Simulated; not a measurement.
# CaO (Fm-3m): Ti_Ca, q = −1, part 2 of 2

Wanted: the geometry of Ti_Ca at charge −1 in CaO (Fm-3m), and the states that it brings. We take a cell of 54 host atoms with 1 Ca taken out and 1 Ti put in.

Plane-wave PAW DFT, r2SCAN; relaxation and single points of a defect supercell at fixed charge in a uniform background.

So far: The starting structure; Geometry, r2SCAN.

## Step 3: Single point on the relaxed structure

Level of this step: plane-wave PAW DFT, r2SCAN; single point of a charged defect supercell on the structure relaxed with r2SCAN; PAW set soft_1.

Defect states can disperse in a cell of this size, so the energy is taken again at a 2×2×2 shifted mesh, on the relaxed structure. This run also reports how far each state near the gap is spread, and the spin density at the nuclei.

The sampling is now a 2×2×2 shifted mesh.

qm1_M3.point/input.yaml

```yaml
crystal:
  checkpoint: "../qm1_M3.relax.run"
  host: checkpoint
total_charge: -1
basis:
  ecutwfc: 500
  xc_grid: 2
hamiltonian:
  xc: r2scan
  pseudopotentials: { kind: paw, paw: { folder: soft_1 } }
kpoints:
  mp_grid: { grid: [2, 2, 2], shift: [0.5, 0.5, 0.5] }
magnetization:
  spin_polarized: true
  initial_magnetization: 3
  spin_locking: { lock_magnetization: hard }
scf:
  occupations: { method: fermi_dirac, width: 0.01 }
  max_iter: 60
output:
  forces: true
  eigenvalues: true
  charged_corrections:
    epsilon: 3.85
    static_epsilon: 16.67
    defect_position: [0.666667, 0.666667, 0.333333]
  eigenstates: { localisation: true }
  populations: true
  efg: {}
checkpoint:
  read: "../qm1_M3.relax.run"
  write: "../qm1_M3.point.run"
  compress: false
  write_wavefunctions: false
  write_every: 100000
```

Run with:

```console
> dft run input.yaml --threads 4 --pin off --max-ram 15073MiB --backend cpu --events-out ev --progress --plain --runs-dir out
```

Numbers of over 12 decimals in the logs are rounded to 6 here.

The log of the run:

```text
[...]
Warning: at least one further symmetry operation maps every atom of the structure, as the run holds it, onto an atom to within 2.06e-5 (fractional), and is not used: no operation is sought that the atoms, as the run holds them, miss by more than 2.00e-5, [...]
[...]
crystal.checkpoint: the structure is that of <dir>, a `relax` run, at its step 5: its result, under r2scan at a charge of -1 e; 54 atoms read, 1 with a starting moment; crystal.structure_sha256 for this input is
[...]
Crystal: 54 atoms, lattice volume = 744.345 Å³
Basis set: ecut = 500 eV, 18883 PW (Γ), exchange–correlation on 150×150×150 points (8 copies of the dense FFT grid, shifted against one another)
Bands: 273, of which v1, the nominal top of the filled ones, is band 218 counted from 1 (217 counted from 0)
Symmetry: 1 space group operations
[...]
k-points: 4 of 8 (time reversal used)
[...]
Stability of the state it starts from, as read at its close in the collinear treatment: not read, because the mixer in use, unlike msr1, does not test its closes by its own steps (another_mixer); its run was given moments
Starting moments: Σ|m| = 3 μB on 1 of 54 sites; this step starts from the density that it was given
[...]
SCF iter   9: F=-65309.687697 eV  HF=-65309.687697 eV  |F-HF|=8.31e-9  |Δ(HF+E_count)|=   4.95e-8  Δρ=2.01e-6 (↑2.01e-6 ↓1.96e-6)  dr2=6.17e-8  dr2_τ=1.60e-9  dr2_m=3.97e-10  M=3.000 μB ∫|m|=3.136 μB  ethr=2.30e-11  ⟨swp⟩=16.2  Hψ=11681  notcnv=0
SCF 1 converged in 9 iterations: F = -65309.687697 eV  dr2 = 6.17e-8
[...]
this state was not tested for a lower state beside it, because the mixer in use, unlike msr1, does not test its closes by its own steps (another_mixer; see scf.mixing.algorithm and scf.lower_state_search)
SCF converged after 9 iterations
Magnetization: 3.0000 μB (219.0000 up, 216.0000 down)
Absolute magnetization: 3.1440 μB (∫|ρ↑−ρ↓|, with the PAW one-centre terms)
[...]
Per-site moments (μB) at R_I (Å): [(0.00768929, 0.987616), (0.00158982, 0.987677), (0.00330039, 0.988042), [... 51 left out ...]
Free energy (F): -65309.687697 eV
[...]
Internal energy: -65309.687697 eV  (E = F + TS)
E sigma→0 (E₀):  -65309.687697 eV
Fermi energy:    11.621714 (↑ 11.809678, ↓ 9.577688) eV
[...]
--- Forces (eV/Å), atoms counted from 1 ---
  atom   1  Ca     0.00965123     0.01068891    -0.02470821
  atom   2  O     -0.00543784    -0.00493648     0.00594243
  [... 25 atoms left out ...]
  atom  28  O      0.00918794     0.01095094    -0.05917033
  [... 3 atoms left out ...]
  atom  32  O      0.00955110    -0.05943198     0.01101662
  [... 1 atom left out ...]
  atom  34  O      0.05886807    -0.01053946    -0.00988779
  atom  35  Ca    -0.02310039     0.00002806     0.02227044
  [... 3 atoms left out ...]
  atom  39  Ca    -0.00997809     0.00394914    -0.00931506
  [... 4 atoms left out ...]
  atom  44  O     -0.06000943     0.01026229     0.00993909
  [... 1 atom left out ...]
  atom  46  O     -0.01104709     0.05907678    -0.01099843
  [... 3 atoms left out ...]
  atom  50  O     -0.01058707    -0.01124732     0.05935409
  atom  51  Ti    -0.00058565     0.00009336     0.00010243
  [... 1 atom left out ...]
  atom  53  Ca    -0.00971684    -0.00905181     0.00410797
  [... 1 atom left out ...]
  max |Σ_I F_I| component: 3.78e-2 eV/Å
--- PAW observables at the nuclei: V_zz in 10²¹ V/m², potentials from the cell's mean, atoms counted from 1 ---
  [... 54 lines on atoms farther from the defect left out ...]
  atom  28  O  V_zz =    +2.264825   η = 0.0006   by run symmetry: allowed
            electrostatic potential = -624.618655 V   contact ρ = 2155.180859 e/Å³   contact ρ_s (e/Å³): all electrons -0.016047, valence -0.021712
  [... 6 lines on atoms farther from the defect left out ...]
  atom  32  O  V_zz =    +2.265157   η = 0.0006   by run symmetry: allowed
[...]
atom  34  O  V_zz =    +2.264277   η = 0.0003   by run symmetry: allowed
[...]
atom  35  Ca V_zz =    -0.275287   η = 0.0138   by run symmetry: allowed
[...]
atom  39  Ca V_zz =    -0.295382   η = 0.2067   by run symmetry: allowed
[...]
atom  44  O  V_zz =    +2.267163   η = 0.0003   by run symmetry: allowed
[...]
atom  46  O  V_zz =    +2.264761   η = 0.0008   by run symmetry: allowed
[...]
atom  50  O  V_zz =    +2.264871   η = 0.0008   by run symmetry: allowed
[...]
atom  51  Ti V_zz =    +0.005053   η = 0.0957   by run symmetry: allowed
[...]
atom  53  Ca V_zz =    -0.295673   η = 0.2111   by run symmetry: allowed
[...]
--- Charged-cell corrections in eV (Makov–Payne, q = -1.000 e, ε = 3.850 of the electrons, 16.670 with the ions) ---
[...]
E_corr1          = +0.595995  (monopole, q²α_M/2εL)
  F Makov-Payne    = n/a  (the rows are of the electrons' constant alone; dft place-levels tells what screens the charge)
[...]
--- Band table (eV; the first three rows and the last of 8) ---
[...]
[... further k-points left out ...]
--- Löwdin populations: 54 sites ---
  site symbol       q [e]    m [muB]
     0     Ca      8.3378     0.0004
     1      O      7.3697     0.0003
  [... 25 atoms left out ...]
    27      O      7.2970    -0.0036
  [... 3 atoms left out ...]
    31      O      7.2970    -0.0036
  [... 1 atom left out ...]
    33      O      7.2970    -0.0036
    34     Ca      8.3340     0.0015
  [... 3 atoms left out ...]
    38     Ca      8.3339     0.0015
  [... 4 atoms left out ...]
    43      O      7.2970    -0.0036
  [... 1 atom left out ...]
    45      O      7.2970    -0.0036
  [... 3 atoms left out ...]
    49      O      7.2970    -0.0036
    50     Ti     11.3645     2.3447
  [... 1 atom left out ...]
    52     Ca      8.3339     0.0015
  [... 1 atom left out ...]
  spilling = 0.019179 (of n_electrons = 435.000000)
```

It took 2.6 min on 4 threads of Intel Xeon Platinum 8559C (Emerald Rapids), shared host; peak memory 5.4 GiB; 9.1 min of CPU time.

In the SCF lines HF is the Harris–Foulkes energy and dr2 the Hartree energy of the density residual, in eV; the loop may stop once dr2 is under the threshold and the program's other checks hold. Hψ counts applications of the Hamiltonian.

Under r2SCAN at a 2×2×2 shifted mesh the largest force component on this structure is 0.06 eV/Å.

States next to the filling edge at the first k-point, on the run's own zero (eigenstates.tsv). The participation number counts the atoms that a state is spread over, of 54; bands count from 0.

| spin | band | energy (eV) | occupation | participation | largest share on | share |
| --- | --- | --- | --- | --- | --- | --- |
| down | 210 | 6.997 | 1.00 | 25.4 | O24 | 0.07 |
| down | 211 | 6.997 | 1.00 | 25.4 | O12 | 0.07 |
| down | 212 | 7.010 | 1.00 | 25.1 | O10 | 0.06 |
| down | 213 | 7.152 | 1.00 | 29.8 | O8 | 0.04 |
| down | 214 | 7.302 | 1.00 | 29.3 | O24 | 0.04 |
| down | 215 | 7.302 | 1.00 | 29.3 | O38 | 0.04 |
| down | 216 | 12.102 | 0.00 | 45.8 | Ti51 | 0.04 |
| down | 217 | 12.102 | 0.00 | 45.8 | Ti51 | 0.04 |
| down | 218 | 12.110 | 0.00 | 45.6 | Ti51 | 0.04 |
| down | 219 | 12.572 | 0.00 | 44.9 | Ti51 | 0.04 |
| down | 220 | 12.575 | 0.00 | 44.7 | Ti51 | 0.04 |
| up | 213 | 7.145 | 1.00 | 29.7 | O8 | 0.04 |
| up | 214 | 7.299 | 1.00 | 29.3 | O24 | 0.04 |
| up | 215 | 7.299 | 1.00 | 29.3 | O38 | 0.04 |
| up | 216 | 11.264 | 1.00 | 2.7 | Ti51 | 0.60 |
| up | 217 | 11.264 | 1.00 | 2.7 | Ti51 | 0.60 |
| up | 218 | 11.264 | 1.00 | 2.8 | Ti51 | 0.60 |
| up | 219 | 12.278 | 0.00 | 38.8 | Ti51 | 0.06 |
| up | 220 | 12.278 | 0.00 | 38.8 | Ti51 | 0.06 |
| up | 221 | 12.295 | 0.00 | 39.3 | Ti51 | 0.06 |
| up | 222 | 12.771 | 0.00 | 33.0 | Ti51 | 0.08 |
| up | 223 | 12.799 | 0.00 | 32.1 | Ti51 | 0.08 |

Under r2SCAN at the first k-point of a 2×2×2 shifted mesh, the highest filled state is spin up, spread over 3 of 54 atoms, and the lowest empty one, 0.84 eV above it, is spin down, spread over 46 of 54 atoms.

Valence electrons by atom (Löwdin), nearest atoms first, with the excess over far atoms of the same element, which can also hold differences between inequivalent host sites (the log counts sites from 0):

| atom | distance from the centre (Å) | electrons | excess |
| --- | --- | --- | --- |
| Ti51 | 0.00 | 11.365 | - |
| O34 | 2.38 | 7.297 | -0.073 |
| O46 | 2.38 | 7.297 | -0.073 |
| O50 | 2.38 | 7.297 | -0.073 |
| O28 | 2.38 | 7.297 | -0.073 |
| O32 | 2.38 | 7.297 | -0.073 |
| O44 | 2.39 | 7.297 | -0.073 |
| Ca53 | 3.35 | 8.334 | -0.004 |

The largest moments in the atoms' spheres: Ti51 1.59, Ca45 0.02, Ca49 0.02, Ca33 0.02, Ca15 0.02, Ca39 0.02 μB.

Isotropic hyperfine couplings from the contact spin densities (Fermi contact term with core polarisation, no dipolar part), the largest:

| atom | isotope | distance from the centre (Å) | contact spin density (e/Å³) | A (MHz) |
| --- | --- | --- | --- | --- |
| Ti51 | 47Ti | 0.00 | -1.57 | 19.6 |
| Ca45 | 43Ca | 3.35 | -0.0480 | 0.7 |
| Ca49 | 43Ca | 3.35 | -0.0480 | 0.7 |
| Ca9 | 43Ca | 3.35 | -0.0480 | 0.7 |
| Ca13 | 43Ca | 3.35 | -0.0480 | 0.7 |
| Ca15 | 43Ca | 3.35 | -0.0480 | 0.7 |
| Ca33 | 43Ca | 3.35 | -0.0480 | 0.7 |
| Ca37 | 43Ca | 3.35 | -0.0480 | 0.7 |
| Ca39 | 43Ca | 3.35 | -0.0480 | 0.7 |
| Ca47 | 43Ca | 3.35 | -0.0480 | 0.7 |

From the caveats of place-levels on the r2SCAN run of this state at a 2×2×2 shifted mesh, each cut to its opening words:

- charge −1 (3 μB): its alignment with the host at atomic sites is doubtful: the cell is too small to show whether the defect's potential has decayed: take a larger one
- charge −1 (3 μB): flagged: stability check not made

## Step 4: Outcome

| Item | Value |
| --- | --- |
| charge | −1 |
| total moment | 3.00 μB, locked in the input |
| energy gained in the first finished relaxation of this state as set up | 0.76 eV, from the randomly displaced start |
| largest displacement from the ideal sites | 0.04 Å |
| neighbours of Ti51 | O 2.38, O 2.38, O 2.38, O 2.38, O 2.38, O 2.38 Å |
| correction by place-levels, image charge and alignment (r2SCAN) | 0.12 eV |
| move of Ti51 off its site | 0.00 Å |
| highest filled state at the first k-point | spin up, spread over 3 of 54 atoms |
| lowest empty state at the first k-point | 0.84 eV above it, spin down, spread over 46 of 54 atoms |
| largest moment in an atom's sphere | 1.59 μB on Ti51 |
| largest contact hyperfine coupling | 19.6 MHz (47Ti, Ti51) |

In words: At charge −1 the cell relaxes by 0.76 eV from its start (a figure that depends in part on that start) in its first finished relaxation; after the last one (r2SCAN) atoms stand up to 0.04 Å from the ideal sites; at the first k-point the highest filled state is spread over 3 of 54 atoms and the lowest empty one lies 0.84 eV above it. place-levels (r2SCAN) holds charge −1 at 3 μB (lowest) and 1 μB (0.34 eV over the lowest), and puts (0/−1) at 4.17 eV above the valence top, with a gap of 4.20 eV. The energy fell by 0.762 eV from the randomly displaced start; against the sites as typed, Ca49 ends farthest off, by 0.04 Å, once the mean shift is taken out. Against a neutral run at the same places, place-levels reads the difference in charge as narrow (1.35 Å where it is widest against the cell, wide from 1.44 Å); the carrier so read can be that of either run. Keep in mind: r2SCAN makes the gap too small and tends to spread out bound carriers.

[Logs are printed without paths, hosts, clocks, repeated set-up lines and the standing remarks that a program may print on its own settings, such as how far it seeks lower states.]

[Hosts, paths, dates, database ids (printed as entryN), source tags and the programs' standing remarks are cut or masked in the printed files.]

[A defect's name tells the site on which it was built; relaxed atoms can leave that site.]

[For some hosts the program warned that the k-mesh of the response run may be too coarse for force constants and the static dielectric constant; such warnings are not shown here.]
